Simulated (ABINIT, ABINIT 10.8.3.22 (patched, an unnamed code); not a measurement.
## Quasiparticle gap of AlP (F-43m) in ABINIT

How does a plane-wave GW calculation on AlP (F-43m) run from the first input to the gap?

Method: PBE and many-body steps on it, plane waves, in ABINIT 10.8.3.22 (patched build).

Most raw output is cut from this account.

The database entry behind the starting cell differs from later determinations by our own check (0.1 to 0.3 % short, probably kX units), so it need not match the best structure at ambient conditions.

### 1. Starting point

Symmetry: F-43m, No. 216, cubic system. Conventional cell: a = 5.451 Å, b = 5.451 Å, c = 5.451 Å, α = 90.00°, β = 90.00°, γ = 90.00°. Nearest to Al lie 4 P at 2.36 Å. P has 4 Al at 2.36 Å nearest. Farther neighbours are not listed.

The cell and positions come from the Crystallography Open Database and are kept as given unless a step says otherwise.

### 2. Ground state

This step: ABINIT 10.8.3.22 (patched build); DFT, PBE, plane waves, norm-conserving pseudopotentials.

The ground-state density comes first.

File run.abi:

```
acell 3*1.0 Angstrom
rprim 
  -0.000000000000 2.725500000000 2.725500000000
  2.725500000000 -0.000000000000 2.725500000000
  2.725500000000 2.725500000000 -0.000000000000
ntypat 2
znucl 13 15
natom 2
typat 1 2
xred 
  0.000000000000 0.000000000000 0.000000000000
  0.250000000000 0.250000000000 0.250000000000
pp_dirpath "pseudos"
pseudos "Al.upf, P.upf"
ecut 18
ngkpt 6 6 6
nshiftk 1
shiftk 0 0 0
kptopt 1
chksymbreak 0
nband 9
occopt 1
tolvrs 1e-10
nstep 60
prtwf 0
optforces 0
optstress 0
indata_prefix "in"
outdata_prefix "out"
tmpdata_prefix "tmp"
```

Launch:

```bash
$ abinit run.abi > log
```

Run time: 4 s. Hardware: 1 MPI rank of Arm Neoverse V2, shared host; peak memory 0.06 GiB.

This step gave:

| Item | Value |
| --- | --- |
| total energy | -252.7414 eV |
| gap | 1.564 eV |
| k of the valence top | 0, 0, 0 |
| k of the conduction bottom | 0.5, 0.5, 0 |
| least direct gap | 3.325 eV |

The gap is indirect, with the least direct gap 1.76 eV higher.

### 3. Bands along the symmetry lines

Levels along a band path, at the cheap level, show where the edges lie and whether the meshes to come will hold them.

File run.abi:

```
acell 3*1.0 Angstrom
rprim 
  -0.000000000000 2.725500000000 2.725500000000
  2.725500000000 -0.000000000000 2.725500000000
  2.725500000000 2.725500000000 -0.000000000000
ntypat 2
znucl 13 15
natom 2
typat 1 2
xred 
  0.000000000000 0.000000000000 0.000000000000
  0.250000000000 0.250000000000 0.250000000000
pp_dirpath "pseudos"
pseudos "Al.upf, P.upf"
ecut 18
iscf -2
irdden 1
kptopt 0
nkpt 50
kpt 
  0.00000000 0.00000000 0.00000000
  -0.06250000 -0.06250000 0.00000000
  -0.12500000 -0.12500000 0.00000000
  -0.18750000 -0.18750000 0.00000000
  -0.25000000 -0.25000000 0.00000000
  -0.31250000 -0.31250000 0.00000000
  -0.37500000 -0.37500000 0.00000000
  -0.43750000 -0.43750000 0.00000000
  -0.50000000 -0.50000000 0.00000000
  -0.48437500 -0.48437500 0.03125000
  -0.46875000 -0.46875000 0.06250000
  -0.45312500 -0.45312500 0.09375000
  -0.43750000 -0.43750000 0.12500000
  -0.42187500 -0.42187500 0.15625000
  -0.40625000 -0.40625000 0.18750000
  -0.39062500 -0.39062500 0.21875000
  -0.37500000 -0.37500000 0.25000000
  -0.37500000 0.00000000 0.37500000
  -0.32812500 0.00000000 0.32812500
  -0.28125000 0.00000000 0.28125000
  -0.23437500 0.00000000 0.23437500
  -0.18750000 0.00000000 0.18750000
  -0.14062500 0.00000000 0.14062500
  -0.09375000 0.00000000 0.09375000
  -0.04687500 0.00000000 0.04687500
  0.00000000 0.00000000 0.00000000
  0.00000000 0.00000000 0.06250000
  0.00000000 0.00000000 0.12500000
  0.00000000 0.00000000 0.18750000
  0.00000000 0.00000000 0.25000000
  0.00000000 0.00000000 0.31250000
  0.00000000 0.00000000 0.37500000
  0.00000000 0.00000000 0.43750000
  0.00000000 0.00000000 0.50000000
  -0.06250000 -0.03125000 0.46875000
  -0.12500000 -0.06250000 0.43750000
  -0.18750000 -0.09375000 0.40625000
  -0.25000000 -0.12500000 0.37500000
  -0.31250000 -0.15625000 0.34375000
  -0.37500000 -0.18750000 0.31250000
  -0.43750000 -0.21875000 0.28125000
  -0.50000000 -0.25000000 0.25000000
  -0.50000000 -0.28125000 0.21875000
  -0.50000000 -0.31250000 0.18750000
  -0.50000000 -0.34375000 0.15625000
  -0.50000000 -0.37500000 0.12500000
  -0.50000000 -0.40625000 0.09375000
  -0.50000000 -0.43750000 0.06250000
  -0.50000000 -0.46875000 0.03125000
  -0.50000000 -0.50000000 0.00000000
istwfk *1
nband 11
nbdbuf 2
tolwfr 1e-08
nstep 40
prtwf 0
prtvol 0
indata_prefix "in"
outdata_prefix "out"
tmpdata_prefix "tmp"
```

Launch:

```bash
$ abinit run.abi > log
```

The job ended after 7.1 s (1 MPI rank; peak memory 0.07 GiB).

Numbers from this step:

- gap: 1.564 eV
- k of the valence top: 0, 0, 0
- k of the conduction bottom: -0.5, -0.5, 0
- least direct gap: 3.325 eV

The gap is 1.564 eV, as in the run before at this level.

Electronic bands along the path, in eV, zero at the top of the highest filled band; v1 is the highest filled band, c1 the lowest empty one:

| point | v4 | v3 | v2 | v1 | c1 | c2 | c3 | c4 |
| --- | --- | --- | --- | --- | --- | --- | --- | --- |
| Γ | -11.54 | 0.00 | 0.00 | 0.00 | 3.33 | 4.56 | 4.56 | 4.56 |
| halfway | -10.65 | -2.89 | -1.30 | -1.30 | 2.86 | 4.09 | 7.09 | 7.09 |
| X | -9.18 | -5.33 | -2.12 | -2.12 | 1.56 | 2.47 | 11.10 | 11.10 |
| halfway | -9.17 | -5.24 | -2.69 | -2.02 | 1.94 | 3.20 | 9.98 | 10.33 |
| U | -9.21 | -5.04 | -3.44 | -1.74 | 2.43 | 5.12 | 8.47 | 8.76 |
| jump to K | -9.21 | -5.04 | -3.44 | -1.74 | 2.43 | 5.12 | 8.47 | 8.76 |
| halfway | -10.57 | -3.44 | -1.95 | -0.42 | 4.31 | 5.27 | 5.50 | 6.21 |
| Γ | -11.54 | 0.00 | 0.00 | 0.00 | 3.33 | 4.56 | 4.56 | 4.56 |
| halfway | -10.88 | -3.19 | -0.44 | -0.44 | 3.34 | 5.15 | 5.15 | 6.96 |
| L | -9.85 | -5.55 | -0.77 | -0.77 | 2.83 | 4.82 | 4.82 | 8.28 |
| halfway | -9.53 | -5.19 | -2.61 | -1.49 | 3.95 | 4.54 | 6.90 | 7.72 |
| W | -9.13 | -4.93 | -3.19 | -2.83 | 4.32 | 5.96 | 6.15 | 6.39 |
| halfway | -9.16 | -5.16 | -2.67 | -2.52 | 2.65 | 3.59 | 8.67 | 9.04 |
| X | -9.18 | -5.33 | -2.12 | -2.12 | 1.56 | 2.47 | 11.10 | 11.10 |

### 4. Empty states on the mesh, 4×4×4 mesh, 90 bands

The sums over transitions need many empty states on a uniform mesh; this step solves for them.

File run.abi:

```
acell 3*1.0 Angstrom
rprim 
  -0.000000000000 2.725500000000 2.725500000000
  2.725500000000 -0.000000000000 2.725500000000
  2.725500000000 2.725500000000 -0.000000000000
ntypat 2
znucl 13 15
natom 2
typat 1 2
xred 
  0.000000000000 0.000000000000 0.000000000000
  0.250000000000 0.250000000000 0.250000000000
pp_dirpath "pseudos"
pseudos "Al.upf, P.upf"
ecut 18
ngkpt 4 4 4
nshiftk 1
shiftk 0 0 0
kptopt 1
chksymbreak 0
iscf -2
irdden 1
istwfk *1
nband 90
nbdbuf 8
tolwfr 1e-09
nstep 60
prtvol 0
indata_prefix "in"
outdata_prefix "out"
tmpdata_prefix "tmp"
```

Launch:

```bash
$ abinit run.abi > log
```

It took 12 s on 1 MPI rank; peak memory 0.07 GiB.

This step gave:

| Item | Value |
| --- | --- |
| gap | 1.564 eV |
| k of the valence top | 0, 0, 0 |
| k of the conduction bottom | 0.5, 0.5, 0 |
| least direct gap | 3.325 eV |
| k points computed | 8 |
| lowest point of the top converged band, above the valence top | 78.5655 eV |

On this mesh the gap is 1.564 eV.

### 5. Screening, 4×4×4 mesh, 82 bands, screening to 119.7 eV

The RPA dielectric matrix is built and inverted for each q.

This step: RPA screening on PBE, plane waves, norm-conserving pseudopotentials.

Edit run.abi of step 4 so:

```diff
@@ -20,10 +20,11 @@
 chksymbreak 0
-iscf -2
-irdden 1
 istwfk *1
-nband 90
-nbdbuf 8
-tolwfr 1e-09
-nstep 60
-prtvol 0
+occopt 1
+irdwfk 1
+optdriver 3
+nband 82
+ecuteps 4.4
+inclvkb 2
+awtr 1
+symchi 1
 indata_prefix "in"
```

Launch:

```bash
$ abinit run.abi > log
```

Elapsed: 9.8 s, on 1 MPI rank; peak memory 0.21 GiB.

Numbers from this step:

* ε∞ with local fields, on this mesh, along the program's q direction: 10.69
* the same without local fields: 12.17
* plasma frequency: 16.51 eV
* plane waves in the screening matrix: 113

Local fields lower ε∞ by 12 %. On a Γ-centred mesh this coarse the value itself is usually too large, while a short band sum pulls it down.

### 6. Self-energy, 4×4×4 mesh, 82 bands, screening to 119.7 eV

The self-energy is evaluated for the states that the input lists, and the levels follow from it, in one-shot runs by the linearised quasiparticle equation.

This step: G0W0 on PBE, plane waves, norm-conserving pseudopotentials.

Edit run.abi of step 5 so:

```diff
@@ -23,8 +23,17 @@
 irdwfk 1
-optdriver 3
+optdriver 4
 nband 82
+gwcalctyp 0
+ecutsigx 18
+symsigma 1
+nkptgw 2
+kptgw 
+  0.0000000000 0.0000000000 0.0000000000
+  0.5000000000 0.5000000000 0.0000000000
+bdgw 
+  2 8
+  3 6
 ecuteps 4.4
-inclvkb 2
-awtr 1
-symchi 1
+irdscr 1
+ppmodel 1
 indata_prefix "in"
```

Launch:

```bash
$ abinit run.abi > log
```

Run time: 6.3 s. Hardware: 1 MPI rank; peak memory 0.21 GiB.

Numbers from this step:

* G0W0 gap on the points computed: 2.274 eV
* starting gap on the mesh: 1.564 eV
* k of the valence top: 0, 0, 0
* k of the conduction bottom: 0.5, 0.5, 0
* Z at the valence top: 0.767
* Z at the conduction bottom: 0.795
* least direct G0W0 gap on the computed points: 4.212 eV

The gap on the mesh goes from 1.56 eV to 2.27 eV, a correction of +0.71 eV.

Limits: finite bands, cutoff and mesh; coarse k mesh. v1 is the top filled band, c1 the lowest empty one. The levels before and after the correction (eV, zero at the valence-band top of each column):

|  | conduction bottom | valence top |
| --- | --- | --- |
| Kohn-Sham | 1.56 | 0.00 |
| G0W0 | 2.27 | 0.00 |

|  | level | energy (eV) |
| --- | --- | --- |
| Kohn-Sham | Γ v3-v1 | 0.000 |
| Kohn-Sham | Γ c1 | 3.325 |
| Kohn-Sham | Γ c2-c4 | 4.564 |
| Kohn-Sham | (0.5 0.5 0) v2-v1 | -2.116 |
| Kohn-Sham | (0.5 0.5 0) c1 | 1.564 |
| Kohn-Sham | (0.5 0.5 0) c2 | 2.468 |
| G0W0 | Γ v3-v1 | 0.000 |
| G0W0 | Γ c1 | 4.212 |
| G0W0 | Γ c2-c4 | 5.472 |
| G0W0 | (0.5 0.5 0) v2-v1 | -2.249 |
| G0W0 | (0.5 0.5 0) c1 | 2.274 |
| G0W0 | (0.5 0.5 0) c2 | 3.318 |

### 7. Where the time went

Times are wall times on 1 MPI rank of Arm Neoverse V2, shared host, good to a factor of about two.

| step | time | share | memory (GiB) |
| --- | --- | --- | --- |
| ground state | 4 s | 10 % | 0.06 |
| bands along the symmetry lines | 7.1 s | 18 % | 0.07 |
| empty states on the mesh | 12 s | 31 % | 0.07 |
| screening | 9.8 s | 25 % | 0.21 |
| self-energy | 6.3 s | 16 % | 0.21 |

### 8. What came out

| Item | Value |
| --- | --- |
| PBE gap | 1.56 eV, indirect |
| G0W0 gap on the mesh | 2.27 eV |
| GW settings | 4×4×4 mesh, 82 bands, screening to 119.7 eV, Godby-Needs plasmon pole |
| known limits | not at the basis limit; coarse k mesh |

In words: G0W0 moves the gap on the mesh from 1.56 eV to 2.27 eV (+0.71 eV), with Z of 0.77 and 0.80 at the edges. Local fields lower the RPA ε∞ on this mesh from 12.17 to 10.69; a Γ-centred mesh this coarse tends to raise both, most where the direct gap is narrow, while a short band sum lowers them. Only 2 of the mesh's irreducible points were corrected, so a valley elsewhere could overtake. Bands and cutoff are finite, so the gap is not at the basis limit. The miss can reach some tenths of an eV and take either sign; the mesh is an error of its own. In the G0W0 run levels were corrected at 2 k points alone, so a gap called «on the mesh» is the least over those, and an edge elsewhere would be missed. The 4×4×4 mesh is coarse for this cell, which bears on the long-range parts of exchange and screening.

[Paths, hosts, dates, memory and timing lines, banners, echoed tables and standing remarks are left out of the program output.]

[Logs are printed without paths, hosts, clocks, repeated set-up lines and the standing remarks that a program may print on its own settings, such as how far it seeks lower states.]

[Runs of the session that timed out or met a known fault of the program may be left out.]

[Hosts, paths, dates, database ids (printed as entryN), source tags and the programs' standing remarks are cut or masked in the printed files.]

[G0W0 gaps are taken among the corrected bands and points alone; a level outside them can change the order at an edge.]

[Where the unnamed code stands beside ABINIT at settings called matched, ABINIT's density can come from a denser mesh and the files from another edition; pairs whose starting gaps differed by over 0.03 eV were left out, so agreement reads better than it is.]
